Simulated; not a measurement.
# Charge state 0 of V_P in BP (F-43m), part 2 of 2

How does the lattice of BP (F-43m) respond to V_P at charge 0, and which states lie at the filling edge? The model is a cell of 64 host atoms with 1 P taken out.

Plane-wave PAW DFT, HSE06; relaxation and single points of a defect supercell.

So far: The structure; Relaxing the atoms, HSE06.

In doubt: the hybrid run may have settled on a false gap or state (step 2), so the values of those runs are not to be relied on; a hybrid run on one k-point (steps 2, 3), which bears on gaps, levels and energies.

### 2. Relaxing the atoms, HSE06 (continued)

Level of this step: plane-wave PAW DFT, HSE06; relaxation of all atoms of a defect supercell.

Relaxation path:

```tsv
step	energy less that of the first step (eV)	largest force component (eV/Å)
1	0.0000	2.0205
2	-1.6624	0.8818
3	-2.0976	0.3949
4	-2.1788	0.1390
5	-2.1881	0.0253
6	-2.1883	0.0107
7	-2.1884	0.0069
8	-2.1885	0.0027
```

The atoms that moved most (Å, from the sites as typed, ahead of the random displacement, the mean shift of all atoms taken out):

```tsv
atom	dx	dy	dz	length
B33	0.095	-0.118	0.118	0.192
B56	0.095	0.118	-0.118	0.192
B18	-0.106	-0.104	-0.104	0.182
B11	-0.106	0.104	0.104	0.182
P14	0.023	-0.012	-0.012	0.029
P22	0.023	0.012	0.012	0.029
P6	0.014	0.010	0.020	0.027
P5	0.014	-0.020	-0.010	0.027
```

The largest force component ends at 0.0027 eV/Å, within the tolerance of 0.01 eV/Å. The energy fell by 2.19 eV, counted from the randomly displaced start.

Neighbours of the ideal centre at the end:

```tsv
atom	distance (Å)
B18	2.136
B11	2.140
B33	2.143
B56	2.156
P6	3.173
P5	3.175
P22	3.177
P37	3.177
P36	3.180
P20	3.181
P14	3.182
P13	3.184
P52	3.185
P45	3.188
P7	3.196
P30	3.212
```

### 3. Levels and charges at this geometry

This run also reports how far each state near the gap is spread, and the spin density at the nuclei.

The input, q0_M1.point/input.yaml:

```yaml
crystal:
  checkpoint: "../q0_M1.relax_smeared.run"
  host: checkpoint
basis:
  ecutwfc: 420
  xc_grid: 2
hamiltonian:
  xc: hse06
kpoints:
  mp_grid: { grid: [1, 1, 1] }
magnetization:
  spin_polarized: true
  initial_magnetization: 1
  spin_locking: { lock_magnetization: hard }
scf:
  occupations: { method: fermi_dirac, width: 0.01 }
  max_iter: 60
output:
  forces: true
  eigenvalues: true
  charged_corrections:
    epsilon: 9.3
    static_epsilon: 9.45
    defect_position: [0.375, 0.375, 0.375]
  eigenstates: { localisation: true }
  populations: true
  efg: {}
  write_density: true
  write_potential: true
  volumetric_format: npy
checkpoint:
  read: "../q0_M1.relax_smeared.run"
  write: "../q0_M1.point.run"
  compress: false
  write_wavefunctions: false
  write_every: 100000
```

The run is started by

```
$ dft run input.yaml --threads 4 --pin off --max-ram 11304MiB --backend cpu --events-out ev --progress --plain --runs-dir out
```

Numbers of over 12 decimals in the logs are rounded to 6 here.

The log of the run:

```text
[...]
Warning: at least one further symmetry operation maps every atom of the structure, as the run holds it, onto an atom to within 2.71e-5 (fractional), and is not used: no operation is sought that the atoms, as the run holds them, miss by more than 2.00e-5, [...]
crystal.checkpoint: the structure is that of <dir>, a `relax` run, at its step 8: its result, under hse06 at a charge of 0 e; 63 atoms read, 0 with a starting moment; crystal.structure_sha256 for this input is
[...]
Crystal: 63 atoms, lattice volume = 738.856 Å³
Basis set: ecut = 420 eV, 14411 PW (Γ), exchange–correlation on 128×128×128 points (8 copies of the dense FFT grid, shifted against one another)
Bands: 189, of which v1, the nominal top of the filled ones, is band 126 counted from 1 (125 counted from 0)
Symmetry: 1 space group operations
[...]
k-points: 1
[...]
Stability of the state it starts from, as read at its close in the collinear treatment: not read, because the functional holds exact exchange (a hybrid, or Hartree-Fock), whose exchange loop this test does not read (fock_operator); its run was given moments
[...]
Frozen-core exchange: fock
[...]
SCF iter   2: F=-28452.572899 eV  HF=-28452.572899 eV  |F-HF|=1.73e-9  |Δ(HF+E_count)|=   1.19e-9  Δρ=5.23e-7 (↑5.23e-7 ↓3.61e-7)  dr2=1.25e-9  dr2_m=1.18e-9  M=1.000 μB ∫|m|=1.738 μB  ethr=1.90e-12  ⟨swp⟩=4.0  Hψ=695  notcnv=0  defer=8
SCF 1 converged in 2 iterations: F = -28452.572899 eV  dr2 = 1.25e-9
[...]
hybrid outer 1: dexx = +1.818e-10 eV, tail = 4.97e-9 eV
[...]
SCF iter   1: F=—  HF=-28452.572899 eV  |F-HF|=—  |Δ(HF+E_count)|=         —  Δρ=5.42e-7 (↑5.42e-7 ↓3.66e-7)  dr2=1.89e-9  dr2_m=1.26e-9  M=1.000 μB ∫|m|=1.738 μB  β_m=0.30  ethr=9.90e-12  ⟨swp⟩=9.5  Hψ=997  notcnv=0
[...]
SCF iter   4: F=-28452.572899 eV  HF=-28452.572899 eV  |F-HF|=1.35e-10  |Δ(HF+E_count)|=   1.16e-9  Δρ=1.12e-7 (↑1.12e-7 ↓6.34e-8)  dr2=2.60e-10  dr2_m=4.17e-11  M=1.000 μB ∫|m|=1.738 μB  ethr=1.28e-12 (applied; sched 1.00e-12)  ⟨swp⟩=4.0  Hψ=677  notcnv=0
SCF 2 converged in 4 iterations: F = -28452.572899 eV  dr2 = 2.60e-10
[...]
WARN: the filled states extend beyond the cell (their overlap across the Brillouin zone is 0.342, against 0 in a metal and nearly 1 for localised states). With one k-point a hybrid's gap, moments and forces can then be wrong. [...]
[...]
Magnetization: 1.0000 μB (126.0000 up, 125.0000 down)
Absolute magnetization: 1.7446 μB (∫|ρ↑−ρ↓|, with the PAW one-centre terms)
[...]
Per-site moments (μB) at R_I (Å): [(-0.000321408, 0.807737), (0.00270617, 0.804277), (0.00276484, 0.804485), [... 60 left out ...]
Free energy (F): -28452.572899 eV
[...]
Internal energy: -28452.572899 eV  (E = F + TS)
E sigma→0 (E₀):  -28452.572899 eV
Fermi energy:    10.348473 (↑ 10.365139, ↓ 9.544803) eV
[...]
--- Forces (eV/Å), atoms counted from 1 ---
  atom   1  B     -0.00042732    -0.00050551     0.00029195
  atom   2  B      0.00063537    -0.00047125     0.00021551
  [... 2 atoms left out ...]
  atom   5  P      0.00035498     0.00041696     0.00030307
  atom   6  P      0.00039326    -0.00044678     0.00009876
  [... 4 atoms left out ...]
  atom  11  B     -0.00050934    -0.00042475     0.00128675
  [... 6 atoms left out ...]
  atom  18  B     -0.00015399    -0.00014958     0.00011726
  [... 1 atom left out ...]
  atom  20  P      0.00084995     0.00052939    -0.00012579
  [... 1 atom left out ...]
  atom  22  P      0.00001235    -0.00059704     0.00005074
  [... 10 atoms left out ...]
  atom  33  B      0.00186885     0.00132434     0.00059795
  [... 2 atoms left out ...]
  atom  36  P     -0.00079537     0.00017336    -0.00055788
  atom  37  P     -0.00007376    -0.00059699    -0.00101828
  [... 18 atoms left out ...]
  atom  56  B      0.00174131    -0.00160113    -0.00029744
  [... 7 atoms left out ...]
  max |Σ_I F_I| component: 1.29e-5 eV/Å
--- PAW observables at the nuclei: V_zz in 10²¹ V/m², potentials from the cell's mean, atoms counted from 1 ---
  [... 8 lines on atoms farther from the defect left out ...]
  atom   5  P  V_zz =    +1.549437   η = 0.0564   by run symmetry: allowed
            electrostatic potential = -1495.070556 V   contact ρ = 15996.575565 e/Å³   contact ρ_s (e/Å³): all electrons +0.025592, valence +0.024473
  atom   6  P  V_zz =    +1.548823   η = 0.0563   by run symmetry: allowed
[...]
atom  11  B  V_zz =    +2.614902   η = 0.0408   by run symmetry: allowed
[...]
atom  18  B  V_zz =    +2.615314   η = 0.0408   by run symmetry: allowed
[...]
atom  20  P  V_zz =    +1.545499   η = 0.0562   by run symmetry: allowed
[...]
atom  22  P  V_zz =    +1.859898   η = 0.1168   by run symmetry: allowed
[...]
atom  33  B  V_zz =    +1.032850   η = 0.1639   by run symmetry: allowed
[...]
atom  36  P  V_zz =    +1.293563   η = 0.9685   by run symmetry: allowed
[...]
atom  37  P  V_zz =    +1.294412   η = 0.9697   by run symmetry: allowed
[...]
atom  56  B  V_zz =    +1.041963   η = 0.1630   by run symmetry: allowed
[...]
--- Band table (eV) ---
[...]
--- Löwdin populations: 63 sites ---
  site symbol       q [e]    m [muB]
     0      B      3.6903    -0.0006
     1      B      3.6994     0.0059
  [... 2 atoms left out ...]
     4      P      4.2193     0.0041
     5      P      4.2193     0.0041
  [... 4 atoms left out ...]
    10      B      3.5249    -0.1134
  [... 6 atoms left out ...]
    17      B      3.5249    -0.1133
  [... 1 atom left out ...]
    19      P      4.2192     0.0041
  [... 1 atom left out ...]
    21      P      4.2223     0.0055
  [... 10 atoms left out ...]
    32      B      3.6602     0.5151
  [... 2 atoms left out ...]
    35      P      4.2131    -0.0249
    36      P      4.2131    -0.0249
  [... 18 atoms left out ...]
    55      B      3.6594     0.5128
  [... 7 atoms left out ...]
  spilling = 0.008353 (of n_electrons = 251.000000)
```

It took 74 s on 4 threads of Arm Neoverse V2, shared host; peak memory 1.6 GiB; 4.6 min of CPU time.

States next to the filling edge at the first k-point, on the run's own zero (eigenstates.tsv). The participation number counts the atoms that a state is spread over, of 63; bands count from 0.

```tsv
spin	band	energy (eV)	occupation	participation	largest share on	share
down	119	6.817	1.00	43.0	P7	0.05
down	120	6.855	1.00	28.0	P36	0.06
down	121	8.141	1.00	12.5	B11	0.18
down	122	8.385	1.00	56.2	B18	0.03
down	123	8.401	1.00	59.7	B40	0.02
down	124	8.447	1.00	53.2	B33	0.05
down	125	10.643	0.00	8.4	B11	0.23
down	126	10.850	0.00	58.5	P31	0.03
down	127	10.857	0.00	54.4	P47	0.03
down	128	10.868	0.00	57.1	P31	0.03
down	129	11.105	0.00	21.4	B56	0.12
up	120	6.809	1.00	34.1	P45	0.05
up	121	7.809	1.00	11.5	B33	0.17
up	122	8.298	1.00	54.3	B56	0.04
up	123	8.356	1.00	57.1	B11	0.03
up	124	8.393	1.00	57.6	B3	0.03
up	125	10.055	1.00	8.0	B33	0.24
up	126	10.676	0.00	15.2	B11	0.14
up	127	10.824	0.00	52.4	B11	0.04
up	128	10.854	0.00	58.5	P63	0.03
up	129	10.854	0.00	58.3	P63	0.03
up	130	10.895	0.00	12.4	B11	0.19
```

Under HSE06 at the zone centre alone, the highest filled state is spin up, spread over 8 of 63 atoms, and the lowest empty one, 0.59 eV above it, is spin down, spread over 8 of 63 atoms.

Valence electrons by atom (Löwdin), nearest atoms first, with the excess over far atoms of the same element, which can also hold differences between inequivalent host sites (the log counts sites from 0):

```tsv
atom	distance from the centre (Å)	electrons	excess
B18	2.14	3.525	-0.161
B11	2.14	3.525	-0.161
B33	2.14	3.660	-0.026
B56	2.16	3.659	-0.027
P6	3.17	4.219	-0.024
P5	3.18	4.219	-0.024
P22	3.18	4.222	-0.021
P37	3.18	4.213	-0.030
```

The largest moments in the atoms' spheres: B33 0.19, B56 0.19, B11 -0.03, B18 -0.03, B32 0.02, B57 0.02 μB.

Isotropic hyperfine couplings from the contact spin densities (Fermi contact term with core polarisation, no dipolar part), the largest:

```tsv
atom	isotope	distance from the centre (Å)	contact spin density (e/Å³)	A (MHz)
B33	11B	2.14	0.460	97.8
B56	11B	2.16	0.458	97.3
P37	31P	3.18	-0.213	-57.1
P36	31P	3.18	-0.213	-57.1
P45	31P	3.19	-0.212	-56.9
P52	31P	3.19	-0.212	-56.9
P7	31P	3.20	-0.177	-47.6
P30	31P	3.21	-0.176	-47.4
B32	11B	4.93	0.111	23.6
B57	11B	4.95	0.111	23.5
```

Spin density in the ac plane at fractional y = 0.375, through the centre, with atoms of P within 0.45 Å of it.

Ten even steps from '0' (-0.86 × 1e-2 e/Å³) to '9' (3.38 × 1e-2 e/Å³), each cell a mean:
```
2112222221222222233212332
2222222221222222222112332
1222222222211212211112211
2222222222222222221112222
2212222221222222222212332
2112222221222222233222232
1112222222222222344322222
1112222222222221344222221
1112222222221111222222211
2222222112333101111122211
2222221112466520122222222
2222210013589741122222122
2221100012579742122222112
2221100002356532122222112
2211100001234322211112211
2221100002345432212222112
2221100012467642122222112
2222110013589842122222112
2222211013578631122222222
2222221112344310112222212
1122222122222001111222211
1112222222211111233222211
1112222222222222354322221
1112222222222222344322222
```
Columns run along a (9.0 Å), rows up along c (9.0 Å). Atoms in or near the plane, at fractional coordinates: P at (0.13, 0.13), P at (0.13, 0.62), P at (0.38, 0.88), P at (0.62, 0.13), P at (0.87, 0.38), P at (0.62, 0.62), P at (0.88, 0.88).

Electrostatic potential energy in the ac plane at fractional y = 0.375, through the centre, with atoms of P within 0.45 Å of it. With pseudopotentials it is smooth inside the atoms' cores, unlike the true potential.

Ten even steps from '0' (-59 eV) to '9' (14 eV), each cell a mean:
```
9999999877789999999987789
9999999731268999999852148
9999999610048999999830017
9999999620158999999840037
9999999864579999999875468
9999999988899999999998889
9877789999999987789999999
8631379999999842258999999
8500158999999720038999999
8510169999999730048999999
9854689999999864578999999
9988899999999998899999999
9999999999999999999987789
9999999999999999999852148
9999999999999999999830027
9999999999999999999840037
9999999999999999999875468
9999999999999999999998889
9876789999999986789999999
8631379999999841258999999
8500158999999720038999999
8510269999999730048999999
9854689999999865579999999
9988899999999998899999999
```
Columns run along a (9.0 Å; values clipped at the 3rd and 97th percentile), rows up along c (9.0 Å). Atoms in or near the plane, at fractional coordinates: P at (0.13, 0.13), P at (0.13, 0.62), P at (0.38, 0.88), P at (0.62, 0.13), P at (0.87, 0.38), P at (0.62, 0.62), P at (0.88, 0.88).

Valence density in the ac plane at fractional y = 0.375, through the centre, with atoms of P within 0.45 Å of it. It is the smooth field of the valence electrons, not physical close to the nuclei.

Ten even steps from '0' (0.04 e/Å³) to '9' (0.68 e/Å³), each cell a mean:
```
3211123688864221123478875
3100014897895200012698797
3100014861495200002683178
3100014884695200002695498
3111123799984211112589996
3333333455544333333445554
4678763221223578874321122
5997984100013797896210002
5951594100013872396200001
5963794100013784596200001
4899973100012699995211112
3455542100002345554333333
3211111000001111123578875
3100000000000000012698797
3100000000000000002693178
3100000000000000002695498
3111110000000111112589996
3333321000001233333445554
4688753100012578874321122
5987984100013797896210002
5951594100003872396200001
5974794100013794596200001
4799974211113699985211112
3455543333333455544333333
```
Columns run along a (9.0 Å), rows up along c (9.0 Å). Atoms in or near the plane, at fractional coordinates: P at (0.13, 0.13), P at (0.13, 0.62), P at (0.38, 0.88), P at (0.62, 0.13), P at (0.87, 0.38), P at (0.62, 0.62), P at (0.88, 0.88).

From the caveats of place-levels on the HSE06 run of this state at the zone centre alone, each cut to its opening words:

- charge 0 (1 μB): its only k-point is the zone centre, where a defect's energies can be off by tenths of an eV or more
- charge 0 (1 μB): flagged: gap may close across zone
- charge 0 (1 μB): flagged: stability check not made

### 4. What came out

| Item | Value |
| --- | --- |
| charge | 0 |
| total moment | 1.00 μB, locked in the input |
| energy gained in the first finished relaxation of this state as set up | 2.19 eV, from the randomly displaced start |
| largest displacement from the ideal sites | 0.19 Å |
| atoms nearest to the centre | B 2.14, B 2.14, B 2.14, B 2.16, P 3.17, P 3.18, P 3.18, P 3.18, P 3.18, P 3.18, P 3.18, P 3.18, P 3.19, P 3.19 Å |
| highest filled state at the first k-point | spin up, spread over 8 of 63 atoms |
| lowest empty state at the first k-point | 0.59 eV above it, spin down, spread over 8 of 63 atoms |
| largest contact hyperfine coupling | 98 MHz (11B, B33) |

What this shows: At charge 0 the cell relaxes by 2.19 eV from its start (a figure that depends in part on that start) in its first finished relaxation; after the last one (HSE06) atoms stand up to 0.19 Å from the ideal sites; at the first k-point the highest filled state is spread over 8 of 63 atoms and the lowest empty one lies 0.59 eV above it. place-levels (HSE06) holds charge 0 at 1 μB. The energy fell by 2.188 eV from the randomly displaced start; against the sites as typed, B33 ends farthest off, by 0.19 Å, once the mean shift is taken out. Limits: sampling at the zone centre alone can move energies of charged and open-shell states by tenths of an eV or more in cells of this size.

[Logs are printed without paths, hosts, clocks, repeated set-up lines and the standing remarks that a program may print on its own settings, such as how far it seeks lower states.]

[Hosts, paths, dates, database ids (printed as entryN), source tags and the programs' standing remarks are cut or masked in the printed files.]

[A defect's name tells the site on which it was built; relaxed atoms can leave that site.]

[For some hosts the program warned that the k-mesh of the response run may be too coarse for force constants and the static dielectric constant; such warnings are not shown here.]
